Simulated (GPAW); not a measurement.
## Optical spectrum of KI, level by level

Settings are changed, step by step, from a base run on KI.

Method: DFT, PBE, plane-wave PAW (GPAW data sets), scalar-relativistic, RPA, optical limit, in GPAW 26.7.0.

## (1) Starting point

Symmetry: Fm-3m, No. 225, cubic system. Conventional cell: a = 7.066 Å, b = 7.066 Å, c = 7.066 Å, α = 90.00°, β = 90.00°, γ = 90.00°. Nearest to I lie 6 K at 3.53 Å. K has 6 I at 3.53 Å nearest. Farther neighbours and most contacts between anions are not listed.

## (2) Ground state

First the ground state: is it a metal or has it a gap?

This step: DFT, PBE, plane-wave PAW (GPAW data sets), scalar-relativistic, ground state (GPAW 26.7.0).

File gs.py:

```python
from ase import Atoms
from ase.dft.bandgap import bandgap
from gpaw import GPAW, PW, FermiDirac

atoms = Atoms(['I', 'K'],
              cell=[[0.000000000000, 3.532775000000, 3.532775000000],
                    [3.532775000000, 0.000000000000, 3.532775000000],
                    [3.532775000000, 3.532775000000, 0.000000000000]],
              scaled_positions=[[0.500000000000, 0.500000000000, 0.500000000000],
                                [0.000000000000, 0.000000000000, 0.000000000000]],
              pbc=[True, True, True])
atoms.calc = GPAW(mode=PW(500), xc='PBE', kpts={'size': (6, 6, 6), 'gamma': True},
                  occupations=FermiDirac(0.05), maxiter=150, txt='gs.txt')
print('energy (eV)', atoms.get_potential_energy())
print('Fermi level (eV)', atoms.calc.get_fermi_level())
print('valence electrons', atoms.calc.get_number_of_electrons())
print('gap (eV)', bandgap(atoms.calc, output=None)[0])
print('direct gap (eV)', bandgap(atoms.calc, direct=True, output=None)[0])
atoms.calc.write('gs.gpw')
```

The run is started by

```console
> OMP_NUM_THREADS=1 python gs.py
```

Numbers of over 12 decimals in the logs are rounded to 6 here.

What it wrote:

```text
__  _  _
 | _ |_)|_||  |
 |__||  | ||/\| - 26.7.0

Versions:
  Python: 3.12.14
  ASE:    3.29.0
  Numpy:  2.5.5
  Scipy:  1.18.1
  Libxc:  7.0.0

Input parameters:
  mode=PW(ecut=500.0),
  kpts=MonkhorstPack(size=(6, 6, 6), gamma=True),
  maxiter=150,
  occupations=Occupations(name='fermi-dirac', width=0.05, fixmagmom=False),
  xc=XC(name='PBE')

Diagonalizing LCAO Hamiltonian
Converting LCAO to pw mode

[...]
|          1 |       -11.519 |     2.000 |
|          2 |       -11.519 |     2.000 |
[...]
|          7 |         0.472 |     2.000 |
|          8 |         4.449 |     0.000 |

Gap: 3.977 eV
Transition (v -> c):
  (s=0, k=0, n=7, [0.00, 0.00, 0.00]) -> (s=0, k=0, n=8, [0.00, 0.00, 0.00])
No difference between direct/indirect transitions

--- standard output ---
energy (eV) -5.722466
Fermi level (eV) 2.226913
valence electrons 16.0
gap (eV) 3.976871
direct gap (eV) 3.976871
[key lines of the parts left out:]
Converged in 9 steps
Free energy:      -5.722466
dipole moment: (-25.748971, -25.748971, -25.748971)  # |e|*Ang
```

Wall time 6.6 s (1 thread of Arm Neoverse V2, shared host); peak memory 0.15 GiB.

Read-outs, printed or worked out from the files:

| Property | Result |
| --- | --- |
| energy | -5.722 eV |
| Fermi energy | 2.227 eV |
| gap on the k-mesh | 3.977 eV |
| direct gap on the mesh | 3.977 eV |
| electrons | 16 |

There is a gap, 3.98 eV on this mesh (points off the mesh can give less), so no carriers' term is needed.

## (3) Bands for the response

At the fixed density, many empty bands are solved on the mesh of the response, since the spectrum sums over them.

This step: DFT, PBE, plane-wave PAW (GPAW data sets), scalar-relativistic, bands at fixed density (GPAW 26.7.0).

File nscf.py:

```python
from ase.dft.bandgap import bandgap
from gpaw import GPAW, FermiDirac

calc = GPAW('gs.gpw').fixed_density(kpts={'size': (9, 9, 9), 'gamma': True}, nbands=56, convergence={'bands': 50},
                                    occupations=FermiDirac(0.001), txt='nscf.txt')
print('gap (eV)', bandgap(calc, output=None)[0])
print('direct gap (eV)', bandgap(calc, direct=True, output=None)[0])
print('top band over the Fermi level (eV)', min(calc.get_eigenvalues(kpt=k)[49] for k in range(len(calc.get_ibz_k_points()))) - calc.get_fermi_level())
calc.write('full.gpw', mode='all')
```

The run is started by

```console
> OMP_NUM_THREADS=1 python nscf.py
```

What it wrote:

```text
Diagonalizing LCAO Hamiltonian
Converting LCAO to pw mode
convergence criteria:
- Maximum integral of absolute [eigenst]ate change: 4e-08 eV^2 / valence electron
maximum number of iterations: 150

SCF iterations
|iter     |      energy | eigst |  dens |
|iter:   1||             | +3.92 |       |
|iter:   2||             | +2.61 |       |
|iter:   3||             | +1.53 |       |
[...]
|iter:  11||             | -6.33 |       |
|iter:  12||             | -7.02 |       |
|iter:  13||             | -7.54c|       |
SCF steps: 13
  __  _  _
 | _ |_)|_||  |
 |__||  | ||/\| - 26.7.0

Versions:
  Python: 3.12.14
  ASE:    3.29.0
  Numpy:  2.5.5
  Scipy:  1.18.1
  Libxc:  7.0.0

Input parameters:
  mode=PW(ecut=500.0),
  convergence={'bands': 50},
  gpts=array([27, 27, 27]),
  kpts=MonkhorstPack(size=(9, 9, 9), gamma=True),
  maxiter=150,
  nbands=56,
  occupations=Occupations(name='fermi-dirac', width=0.001, fixmagmom=False),
  parallel={},
  xc=XC(name='PBE')

--- standard output ---
gap (eV) 3.976871
direct gap (eV) 3.976871
top band over the Fermi level (eV) 29.745567
```

Wall time 98 s (1 thread); peak memory 0.24 GiB.

## (4) Dielectric function, RPA

Local fields let the induced charge screen the field inside the cell, which as a rule lowers ε, most along directions where the density is uneven.

This step: DFT, PBE, plane-wave PAW (GPAW data sets), scalar-relativistic, RPA, optical limit (GPAW 26.7.0).

File df.py:

```python
from gpaw.response.df import DielectricFunction

df = DielectricFunction('full.gpw', frequencies={'type': 'nonlinear', 'domega0': 0.03, 'omega2': 8},
                        ecut=60,
                        eta=0.1,
                        nbands=50,
                        txt='df.txt')
for direction in ['x']:
    df.get_dielectric_function(xc='RPA', direction=direction, filename=f'df_{direction}.csv')
```

The run is started by

```console
> OMP_NUM_THREADS=1 python df.py
```

What it wrote:

```text
Using integrator: PointIntegrator
NonLinearFrequencyDescriptor(from 0.000 to 63.145 eV, 494 points)
Nonperiodic BCs:  [False False False]
Using integrator: PointIntegrator
NonLinearFrequencyDescriptor(from 0.000 to 63.145 eV, 494 points)
Nonperiodic BCs:  [False False False]

Calculating chi0 body with:
    Ground state adapter containing:
    Number of spins: 1
    Number of kpoints: 729
    Number of irreducible kpoints: 35
    Number of completely occupied states: 8
    Number of partially occupied states: 8

    Linear response parametrization:
    q_c: [0.0, 0.0, 0.0]
[...]
Calculating chi0 optical extensions with:
    Ground state adapter containing:
    Number of spins: 1
    Number of kpoints: 729
    Number of irreducible kpoints: 35
    Number of completely occupied states: 8
    Number of partially occupied states: 8

    Linear response parametrization:
    Number of frequency points: 494
    Planewave cutoff: 60.0
    Number of bands: 50
    Number of planewaves: 89
    Broadening (eta): 0.1
Integrating chi0 head and wings.

Symmetries of q_c:
    Direct symmetries (Uq -> q): 48
    Indirect symmetries (TUq -> q): 0
In total 48 allowed symmetries.

35 groups of equivalent kpoints. 95.198903% reduction.

Integral kind: spectral function wings
```

Run time: 14 s. Hardware: 1 thread; peak memory 0.4 GiB.

Numbers from this step:

* electronic dielectric constant ε∞, mean over x, y and z (by symmetry where fewer were run): 2.604
* main peak of Im epsilon, first axis: 6.338 eV
* centre of weight of the strongest loss peak in the window: 11.21 eV

The Im ε, E ∥ x has structure finer than the step of the table below, so its rows give means over 1 eV, whole bins alone (the curve runs from 0 to 21.9 eV). Peaks (eV: height): 5.0: 1.33, 6.3: 3.91, 8.0: 2.94, 9.5: 2.99, 14.5: 1.23.

Values under the direct gap are tails of Lorentzian lines. The Im ε, E ∥ x by photon energy; means over each step:

photon energy (eV), Im ε, E ∥ x and a bar:
```
        1       0.01 
        2       0.01 
        3       0.03 
        4       0.28 ###
        5       0.91 #########
        6       3.14 ##############################
        7       2.32 ######################
        8       2.43 #######################
        9       2.59 #########################
       10       1.75 #################
       11       0.87 ########
       12       0.37 ####
       13       0.64 ######
       14       1.01 ##########
       15       0.65 ######
       16       0.56 #####
       17       0.56 #####
       18       0.50 #####
       19       0.57 #####
       20       0.51 #####
       21       0.45 ####
```

## (5) ALDA kernel

ALDA on top of RPA lets exchange and correlation respond too.

This step: DFT, PBE, plane-wave PAW (GPAW data sets), scalar-relativistic, linear-response TDDFT with the ALDA kernel, optical limit (GPAW 26.7.0).

df.py: that of step 4 with these lines changed.

```diff
@@ -8,2 +8,2 @@
 for direction in ['x']:
-    df.get_dielectric_function(xc='RPA', direction=direction, filename=f'df_{direction}.csv')
+    df.get_dielectric_function(xc='ALDA', direction=direction, filename=f'df_{direction}.csv')
```

The run is started by

```console
> OMP_NUM_THREADS=1 python df.py
```

What it wrote:

```text
Using integrator: PointIntegrator
NonLinearFrequencyDescriptor(from 0.000 to 63.145 eV, 494 points)
Nonperiodic BCs:  [False False False]
Using integrator: PointIntegrator
NonLinearFrequencyDescriptor(from 0.000 to 63.145 eV, 494 points)
Nonperiodic BCs:  [False False False]

Calculating chi0 body with:
    Ground state adapter containing:
    Number of spins: 1
    Number of kpoints: 729
    Number of irreducible kpoints: 35
    Number of completely occupied states: 8
    Number of partially occupied states: 8

    Linear response parametrization:
    q_c: [0.0, 0.0, 0.0]
[...]
Calculating chi0 optical extensions with:
    Ground state adapter containing:
    Number of spins: 1
    Number of kpoints: 729
    Number of irreducible kpoints: 35
    Number of completely occupied states: 8
    Number of partially occupied states: 8

    Linear response parametrization:
    Number of frequency points: 494
    Planewave cutoff: 60.0
    Number of bands: 50
    Number of planewaves: 89
    Broadening (eta): 0.1
Integrating chi0 head and wings.

Symmetries of q_c:
    Direct symmetries (Uq -> q): 48
    Indirect symmetries (TUq -> q): 0
In total 48 allowed symmetries.

35 groups of equivalent kpoints. 95.198903% reduction.

Integral kind: spectral function wings
```

Run time: 17 s. Hardware: 1 thread; peak memory 1 GiB.

Numbers from this step:

```
electronic dielectric constant ε∞, mean over x, y and z (by symmetry where fewer were run) : 2.815
main peak of Im epsilon, first axis                                                        : 5.974 eV
centre of weight of the strongest loss peak in the window                                  : 10.96 eV
```

The Im ε has structure finer than the step of the table below, so its rows give means over 0.5 eV, whole bins alone (the curve runs from 0 to 21.9 eV). Peaks (eV: height): base run 5.03: 1.33, 6.33: 3.91, 8.03: 2.94, 9.55: 2.99, 14.49: 1.23; ALDA kernel 5.03: 1.85, 5.97: 4.63, 7.97: 3.59, 9.09: 3.31, 13.51: 1.41.

The runs together. Table of Im ε by photon energy; means over each step:

```
photon energy (eV)  base run  ALDA kernel
               0.5   0.00288      0.00352
               1.0   0.00600      0.00733
               1.5   0.00965       0.0118
               2.0    0.0143       0.0176
               2.5    0.0208       0.0259
               3.0    0.0314       0.0395
               3.5    0.0559       0.0711
               4.0     0.200        0.259
               4.5     0.582        0.772
               5.0     0.979         1.36
               5.5      1.79         2.68
               6.0      3.20         4.22
               6.5      3.32         3.42
               7.0      2.08         2.11
               7.5      2.16         2.47
               8.0      2.65         3.20
               8.5      2.31         2.98
               9.0      2.58         3.21
               9.5      2.82         2.37
              10.0      1.70        0.992
              10.5     0.809        0.713
              11.0      1.01        0.964
              11.5     0.559        0.529
              12.0     0.310        0.338
              12.5     0.443        0.605
              13.0     0.605        0.860
              13.5     0.963         1.21
              14.0     0.961         1.01
              14.5     0.970        0.688
              15.0     0.573        0.416
              15.5     0.554        0.479
              16.0     0.563        0.541
              16.5     0.556        0.531
              17.0     0.595        0.560
              17.5     0.520        0.510
              18.0     0.505        0.496
              18.5     0.479        0.487
              19.0     0.582        0.579
              19.5     0.549        0.505
              20.0     0.497        0.476
              20.5     0.553        0.545
              21.0     0.455        0.483
              21.5     0.308        0.282
```

ε∞ goes from 2.60 to 2.82, the main peak goes from 6.34 to 5.97 eV and the centre of weight of the strongest loss peak goes from 11.2 to 11.0 eV, at about the same cost with the bands' step included (this step alone took 17 s, against 14 s).

## (6) What came out

| Property | Result |
| --- | --- |
| electronic dielectric constant ε∞, mean over x, y and z (by symmetry where fewer were run) (RPA) | 2.60 |
| main peak of Im epsilon, first axis | 6.34 eV |
| centre of weight of the strongest loss peak in the window, first axis | 11.2 eV |

In words: ε∞ moves in “ALDA kernel” (+8 %). On the mesh the gap is 3.98 eV and the least direct gap 3.98 eV. In the base spectrum excitons and phonon-assisted transitions are missing; PBE gaps are as a rule too small, which pulls the onset down and ε∞ up. Spin-orbit coupling is left out although heavy atoms are present. The sum runs over mesh points, so small or evenly spaced maxima can still be ripples of the mesh.

[Machine, clock and banner lines and Python warnings are left out of the logs.]

[Logs are printed without paths, hosts, clocks, repeated set-up lines and the standing remarks that a program may print on its own settings, such as how far it seeks lower states.]

[Hosts, paths, dates, database ids (printed as entryN), source tags and the programs' standing remarks are cut or masked in the printed files.]
